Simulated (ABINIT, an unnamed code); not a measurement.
## Tm: heat capacity C_V against temperature, fitted and tested on a withheld row

System: Tm, 2 Tm in the cell, space group P6_3/mmc. Cell as run: a = 3.543, b = 3.543, c = 5.532 Å, angles 90.0, 90.0, 120.0°, 2 atoms.

Method: DFT PBE, scalar-relativistic, plane waves, PseudoDojo norm-conserving, 4f in core pseudopotentials (ABINIT 10.8.3). Settings shared by all rows: cutoff 21 Ha, 9×9×6 k-mesh, nonlocal form Legendre, Gaussian occupations, smearing width 0.01 Ha, 3×3×2 q-mesh, DOS mesh 15×15×8. The files freeze the 4f shell of Tm into the core, so its moment is left out. The base run prints -2.7 GPa, mostly the error of a finite basis; the relaxation, with a smoothed and higher cutoff, had brought the cell to rest. An error of this size shows a cutoff that is short for these files. These are harmonic frequencies at zero temperature: anharmonic shifts and linewidths and thermal expansion are left out. Spin-orbit coupling is left out, which can matter for the heavy elements here. The 4f electrons are frozen in the core as for a trivalent ion, so their moments and any magnetic order are left out. Electron-phonon sums were run after this but are left out, since no second program bore their λ out within 30 %; a λ that a log prints is not taken as a result.

Harmonic thermodynamic functions per atom, summed over the density of states scaled to three modes an atom; melting is ignored.

Computed values, one withheld:

```
temperature (K)  heat capacity C_V (J/mol-atom/K)
              0                              0.00
             50                             16.33
            100                             22.26
            200                             24.23
            300                                 ?
            400                             24.76
            500                             24.83
            600                             24.86
            700                             24.88
            800                             24.90
            900                             24.91
           1000                             24.91
```

**Question.** Fit the rows given and predict the heat capacity C_V at temperature = 300 K.

**Law.** At high temperature the harmonic heat capacity approaches 3R as C_V = 3R (1 − Θ²/20T² + b/T⁴), a parabola in 1/T², with Θ the second-moment Debye temperature. Only rows above 0.85 × 3R are used. In symbols, C_V = c0 + c1 w + c2 w², w = 10⁴/T², with heat capacity C_V in J/mol-atom/K.

**Fit.** Least squares on 9 rows gives c0 = 24.9424, c1 = -2.9059 and c2 = 0.22349.

```
temperature (K)         w  computed     fit  computed − fit
            100         1     22.26  22.260           0.000
            200      0.25     24.23  24.230           0.000
            400    0.0625     24.76  24.762          -0.002
            500      0.04     24.83  24.827           0.003
            600  0.027778     24.86  24.862          -0.002
            700  0.020408     24.88  24.883          -0.003
            800  0.015625     24.90  24.897           0.003
            900  0.012346     24.91  24.907           0.003
           1000      0.01     24.91  24.913          -0.003
```

The intercept, 24.94, stands against 3R = 24.94 J/(mol K). From the linear term, Θ = √(−20 × 10⁴ c1 / c0) = 153 K.

**Prediction.** At temperature = 300 K, w = 0.11111, so the law predicts 24.622 J/mol-atom/K. The computed value is 24.62 J/mol-atom/K, within one unit of its last digit of the prediction. The row lies between fitted rows, so this is an interpolation. The miss is of the size of the rounding of the printed values.

Wall times in the study that this comes from, which may hold more runs than are used here (ABINIT, PBE, Tm, 2 atoms, k-mesh 9×9×6, cutoff 21 Ha), on shared hosts:

| run | q-mesh | hardware | wall time |
| --- | --- | --- | --- |
| single point | – | 8 MPI ranks of AMD EPYC 9B45 (Zen 5) | 5.7 s |
| phonons by linear response | 3×3×2 | 8 MPI ranks of AMD EPYC 9B45 (Zen 5) | 6 min |
| phonon density of states | 3×3×2 | 1 thread of AMD EPYC 9B45 (Zen 5) | 0.59 s |

Each time is that of one step. Some steps read the files of earlier runs, which need not all be listed here.

[Host names and launcher messages were left out of these logs when they were recorded.]

[Logs are printed without paths, hosts, clocks, repeated set-up lines and the standing remarks that a program may print on its own settings, such as how far it seeks lower states.]

[Hosts, paths, dates, database ids (printed as entryN), source tags and the programs' standing remarks are cut or masked in the printed files.]
